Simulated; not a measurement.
# C_Zn in ZnS (F-43m), charge +2, part 2 of 2

Aim: the structure, spin and electronic states of C_Zn in ZnS (F-43m) with charge +2. The model is a cell of 54 host atoms with 1 Zn taken out and 1 C put in.

Plane-wave PAW DFT, r2SCAN; relaxation and single points of a defect supercell at fixed charge in a uniform background.

So far, integral of the absolute spin density (μB): step 2 (geometry, r2SCAN) 2.33.

### 3. Single point

Level of this step: plane-wave PAW DFT, r2SCAN; single point of a charged defect supercell on the structure relaxed with r2SCAN; PAW set soft_1.

The relaxed structure is kept and the sampling changed to a 2×2×2 shifted mesh. This run also reports how far each state near the gap is spread, and the spin density at the nuclei.

The sampling is now a 2×2×2 shifted mesh.

The input, qp2_M2.point/input.yaml:

```yaml
crystal:
  checkpoint: "../qp2_M2.relax.run"
  host: checkpoint
total_charge: 2
basis:
  ecutwfc: 500
  xc_grid: 2
hamiltonian:
  xc: r2scan
  pseudopotentials: { kind: paw, paw: { folder: soft_1 } }
kpoints:
  mp_grid: { grid: [2, 2, 2], shift: [0.5, 0.5, 0.5] }
magnetization:
  spin_polarized: true
  initial_magnetization: 2
  spin_locking: { lock_magnetization: hard }
scf:
  occupations: { method: fermi_dirac, width: 0.01 }
  max_iter: 80
output:
  forces: true
  eigenvalues: true
  charged_corrections:
    epsilon: 6.09
    static_epsilon: 9.21
    defect_position: [0.666667, 0.333333, 0.666667]
  eigenstates: { localisation: true }
  populations: true
  efg: {}
checkpoint:
  read: "../qp2_M2.relax.run"
  write: "../qp2_M2.point.run"
  compress: false
  write_wavefunctions: false
  write_every: 100000
```

The run is started by

```bash
> dft run input.yaml --threads 4 --pin off --max-ram 15073MiB --backend cpu --events-out ev --progress --plain --runs-dir out
```

Numbers of over 12 decimals in the logs are rounded to 6 here.

The program printed:

```text
[...]
crystal.checkpoint: the structure is that of <dir>, a `relax` run, at its step 18: its result, under r2scan at a charge of 2 e; 54 atoms read, 0 with a starting moment; crystal.structure_sha256 for this input is
[...]
Crystal: 54 atoms, lattice volume = 1057.178 Å³
Basis set: ecut = 500 eV, 26813 PW (Γ), exchange–correlation on 180×180×180 points (8 copies of the dense FFT grid, shifted against one another)
Bands: 293, of which v1, the nominal top of the filled ones, is band 238 counted from 1 (237 counted from 0)
Symmetry: 1 space group operations
[...]
k-points: 4 of 8 (time reversal used)
[...]
Stability of the state it starts from, as read at its close in the collinear treatment: not read, because the mixer in use, unlike msr1, does not test its closes by its own steps (another_mixer); its run was given moments
Starting moments: Σ|m| = 2 μB on 54 of 54 sites; this step starts from the density that it was given
[...]
SCF iter  14: F=-111234.696303 eV  HF=-111234.696303 eV  |F-HF|=6.98e-10  |Δ(HF+E_count)|=   2.18e-9  Δρ=5.09e-7 (↑4.77e-7 ↓5.09e-7)  dr2=8.52e-9  dr2_τ=6.62e-11  dr2_m=2.25e-10  M=2.000 μB ∫|m|=2.277 μB  ethr=7.19e-12  ⟨swp⟩=3.0  Hψ=6184  notcnv=0
SCF 1 converged in 14 iterations: F = -111234.696303 eV  dr2 = 8.52e-9
[...]
this state was not tested for a lower state beside it, because the mixer in use, unlike msr1, does not test its closes by its own steps (another_mixer; see scf.mixing.algorithm and scf.lower_state_search)
SCF converged after 14 iterations
Magnetization: 2.0000 μB (239.0000 up, 237.0000 down)
Absolute magnetization: 2.2806 μB (∫|ρ↑−ρ↓|, with the PAW one-centre terms)
[...]
Per-site moments (μB) at R_I (Å): [(0.00256747, 0.957541), (0.013384, 0.964141), (0.00246767, 0.954693), [... 51 left out ...]
Free energy (F): -111234.696303 eV
[...]
Internal energy: -111234.696173 eV  (E = F + TS)
E sigma→0 (E₀):  -111234.696238 eV
Entropy (-TS):   -0.000130 eV (-0.002 meV/atom)
Fermi energy:    5.742211 (↑ 7.005447, ↓ 5.319776) eV
[...]
--- Forces (eV/Å), atoms counted from 1 ---
  atom   1  Zn     0.03165351    -0.00890335     0.02744639
  atom   2  S     -0.04817435    -0.00278993    -0.04710875
  [... 6 atoms left out ...]
  atom   9  Zn     0.03511578     0.04485027     0.01696469
  [... 1 atom left out ...]
  atom  11  Zn     0.02708995     0.00996653     0.02129001
  [... 10 atoms left out ...]
  atom  22  S     -0.09777697    -0.07359439    -0.09106238
  [... 1 atom left out ...]
  atom  24  S      0.07448741     0.03536740    -0.00016803
  [... 3 atoms left out ...]
  atom  28  S     -0.03636499     0.02782886    -0.03385753
  [... 11 atoms left out ...]
  atom  40  S     -0.01061202     0.02081743     0.07331729
  atom  41  Zn     0.01218480    -0.02016648     0.00903259
  [... 1 atom left out ...]
  atom  43  Zn     0.02546887     0.00806328     0.01916985
  [... 1 atom left out ...]
  atom  45  Zn     0.01774008     0.01273705     0.00008227
  [... 1 atom left out ...]
  atom  47  C     -0.02214600    -0.04280247    -0.03703119
  [... 7 atoms left out ...]
  max |Σ_I F_I| component: 2.19e-3 eV/Å
--- PAW observables at the nuclei: V_zz in 10²¹ V/m², potentials from the cell's mean, atoms counted from 1 ---
  [... 16 lines on atoms farther from the defect left out ...]
  atom   9  Zn V_zz =    +6.809977   η = 0.5951   by run symmetry: allowed
            electrostatic potential = -3941.999159 V   contact ρ = 169878.111933 e/Å³   contact ρ_s (e/Å³): all electrons +0.030730, valence +0.029916
  [... 2 lines on atoms farther from the defect left out ...]
  atom  11  Zn V_zz =    +5.203906   η = 0.7832   by run symmetry: allowed
[...]
atom  22  S  V_zz =   +18.873532   η = 0.2671   by run symmetry: allowed
[...]
atom  24  S  V_zz =   +18.796428   η = 0.2450   by run symmetry: allowed
[...]
atom  28  S  V_zz =    +3.361611   η = 0.2136   by run symmetry: allowed
[...]
atom  40  S  V_zz =   +18.806236   η = 0.2481   by run symmetry: allowed
[...]
atom  41  Zn V_zz =    +3.007829   η = 0.2712   by run symmetry: allowed
[...]
atom  43  Zn V_zz =    +5.314736   η = 0.7715   by run symmetry: allowed
[...]
atom  45  Zn V_zz =    +6.755244   η = 0.5560   by run symmetry: allowed
[...]
atom  47  C  V_zz =    -3.691281   η = 0.0194   by run symmetry: allowed
[...]
--- Charged-cell corrections in eV (Makov–Payne, q = +2.000 e, ε = 6.090 of the electrons, 9.210 with the ions) ---
[...]
E_corr1          = +1.340772  (monopole, q²α_M/2εL)
  F Makov-Payne    = n/a  (the rows are of the electrons' constant alone; dft place-levels tells what screens the charge)
[...]
--- Band table (eV; the first three rows and the last of 8) ---
[...]
[... further k-points left out ...]
--- Löwdin populations: 54 sites ---
  site symbol       q [e]    m [muB]
     0     Zn     10.6638     0.0005
     1      S      7.0968     0.0203
  [... 6 atoms left out ...]
     8     Zn     10.6846     0.0018
  [... 1 atom left out ...]
    10     Zn     10.6834     0.0023
  [... 10 atoms left out ...]
    21      S      6.3747     0.0451
  [... 1 atom left out ...]
    23      S      6.3775     0.0370
  [... 3 atoms left out ...]
    27      S      6.9228     0.3907
  [... 11 atoms left out ...]
    39      S      6.3769     0.0372
    40     Zn     10.6780     0.0123
  [... 1 atom left out ...]
    42     Zn     10.6836     0.0023
  [... 1 atom left out ...]
    44     Zn     10.6849     0.0018
  [... 1 atom left out ...]
    46      C      4.3470     0.7126
  [... 7 atoms left out ...]
  spilling = 0.010333 (of n_electrons = 476.000000)
```

Elapsed: 6.1 min, on 4 threads of Arm Neoverse V2, shared host; peak memory 8 GiB.

The column dr2 measures how far the density is from self-consistency, as an energy; F and HF (Harris–Foulkes) agree once it is small.

Under r2SCAN at a 2×2×2 shifted mesh the largest force component on this structure is 0.10 eV/Å.

States next to the filling edge at the first k-point, on the run's own zero (eigenstates.tsv). The participation number counts the atoms that a state is spread over, of 54; bands count from 0.

```tsv
spin	band	energy (eV)	occupation	participation	largest share on	share
down	230	4.761	1.00	36.5	S8	0.05
down	231	4.817	1.00	34.2	S50	0.05
down	232	4.854	1.00	33.6	S14	0.08
down	233	4.928	1.00	38.7	S12	0.04
down	234	4.984	1.00	37.1	S28	0.05
down	235	5.178	1.00	16.5	S28	0.20
down	236	5.383	0.00	36.3	S8	0.04
down	237	5.467	0.00	8.2	S28	0.32
down	238	7.688	0.00	5.1	C47	0.41
down	239	8.090	0.00	18.7	C47	0.11
down	240	8.805	0.00	31.9	Zn9	0.07
up	233	4.876	1.00	32.7	S28	0.08
up	234	4.915	1.00	36.6	S28	0.07
up	235	4.941	1.00	37.8	S12	0.04
up	236	5.242	1.00	30.2	S8	0.08
up	237	5.339	1.00	36.4	S8	0.04
up	238	6.165	1.00	7.2	C47	0.32
up	239	7.844	0.00	15.5	C47	0.11
up	240	8.766	0.00	34.8	Zn9	0.06
up	241	8.850	0.00	28.1	S22	0.10
up	242	9.123	0.00	17.0	Zn43	0.11
up	243	9.443	0.00	37.7	Zn11	0.04
```

Under r2SCAN at the first k-point of a 2×2×2 shifted mesh, the highest filled state is spin up, spread over 7 of 54 atoms, and the lowest empty one, 0.78 eV below it, is spin down, spread over 36 of 54 atoms.

Löwdin populations of the atoms near the centre, and their excess over far atoms of the same element, which can also hold differences between inequivalent host sites (the log counts sites from 0):

```tsv
atom	distance from the centre (Å)	electrons	excess
C47	0.60	4.347	-
S22	1.90	6.375	-0.721
S40	1.96	6.377	-0.719
S24	1.97	6.378	-0.718
S28	2.59	6.923	-0.173
Zn11	3.77	10.683	0.018
Zn43	3.78	10.684	0.018
Zn41	3.80	10.678	0.012
```

The largest moments in the atoms' spheres: C47 0.41, S28 0.23, S32 0.05, S16 0.05, S34 0.05, S8 0.02 μB.

Isotropic hyperfine couplings from the contact spin densities (Fermi contact term with core polarisation, no dipolar part), the largest:

```tsv
atom	isotope	distance from the centre (Å)	contact spin density (e/Å³)	A (MHz)
C47	13C	0.60	1.25	104.5
S28	33S	2.59	0.851	21.7
Zn41	67Zn	3.80	0.663	13.8
Zn5	67Zn	3.84	0.638	13.2
Zn37	67Zn	3.85	0.634	13.2
Zn53	67Zn	3.90	-0.381	-7.9
Zn51	67Zn	3.87	-0.371	-7.7
Zn35	67Zn	3.88	-0.371	-7.7
S32	33S	5.80	0.224	5.7
S16	33S	5.79	0.223	5.7
```

From the caveats of place-levels on the r2SCAN run of this state at a 2×2×2 shifted mesh, each cut to its opening words:

- charge +2 (2 μB): it parts from the run at its places by a charge that spreads by about 2.5 Å along one vector (1.6 Å or more is wide), by its potential at epsilon 6.09, taken [...]
- charge +2 (2 μB): its alignment with the host at atomic sites is doubtful: the mean over the far sites moves by -0.0949 eV from their farther parts to their nearer, more than [...]
- charge +2 (2 μB): its sublattices stand up to 0.0135 Å off the host's, which by the two runs' forces adds about +0.01 eV to its energy against the host's, and moves the band [...]
- charge +2 (2 μB): its moments are held at its close (magnetization.spin_locking), by a field of 0.391 eV a Bohr magneton, and its energy and levels are of the state that this [...]
- charge +2 (2 μB): flagged: stability check not made

### 4. Outcome

```
charge                                                                 : +2
total moment                                                           : 2.00 μB, locked in the input
energy over the lowest state of this charge, uncorrected               : 1.05 eV
energy gained in the first finished relaxation of this state as set up : 2.28 eV, from the randomly displaced start
largest displacement from the ideal sites                              : 0.59 Å
neighbours of C47                                                      : S 1.79, S 1.79, S 1.79, S 3.18, Zn 3.34, Zn 3.35, Zn 3.36 Å
move of C47 off its site                                               : 0.59 Å
highest filled state at the first k-point                              : spin up, spread over 7 of 54 atoms
lowest empty state at the first k-point                                : 0.78 eV below it, spin down, spread over 36 of 54 atoms
largest moment in an atom's sphere                                     : 0.41 μB on C47
```

In words: At charge +2 the cell relaxes by 2.28 eV from its start (a figure that depends in part on that start) in its first finished relaxation; after the last one (r2SCAN) atoms stand up to 0.59 Å from the ideal sites; at the first k-point the highest filled state is spread over 7 of 54 atoms and the lowest empty one lies 0.78 eV below it. place-levels (r2SCAN) holds charge +2 at 0 μB (lowest) and 2 μB (0.85 eV over the lowest), and puts (+2/+1) at 0.35 eV above the valence top, with a gap of 2.70 eV. Another run of this charge, with another spin or start, lies 1.05 eV lower under r2SCAN at a 2×2×2 shifted mesh, so this is not the ground state. The energy fell by 2.275 eV from the randomly displaced start; against the sites as typed, C47 ends farthest off, by 0.59 Å, once the mean shift is taken out. Limits: r2SCAN makes the gap too small and tends to spread out bound carriers.

[Logs are printed without paths, hosts, clocks, repeated set-up lines and the standing remarks that a program may print on its own settings, such as how far it seeks lower states.]

[Hosts, paths, dates, database ids (printed as entryN), source tags and the programs' standing remarks are cut or masked in the printed files.]

[A defect's name tells the site on which it was built; relaxed atoms can leave that site.]

[For some hosts the program warned that the k-mesh of the response run may be too coarse for force constants and the static dielectric constant; such warnings are not shown here.]
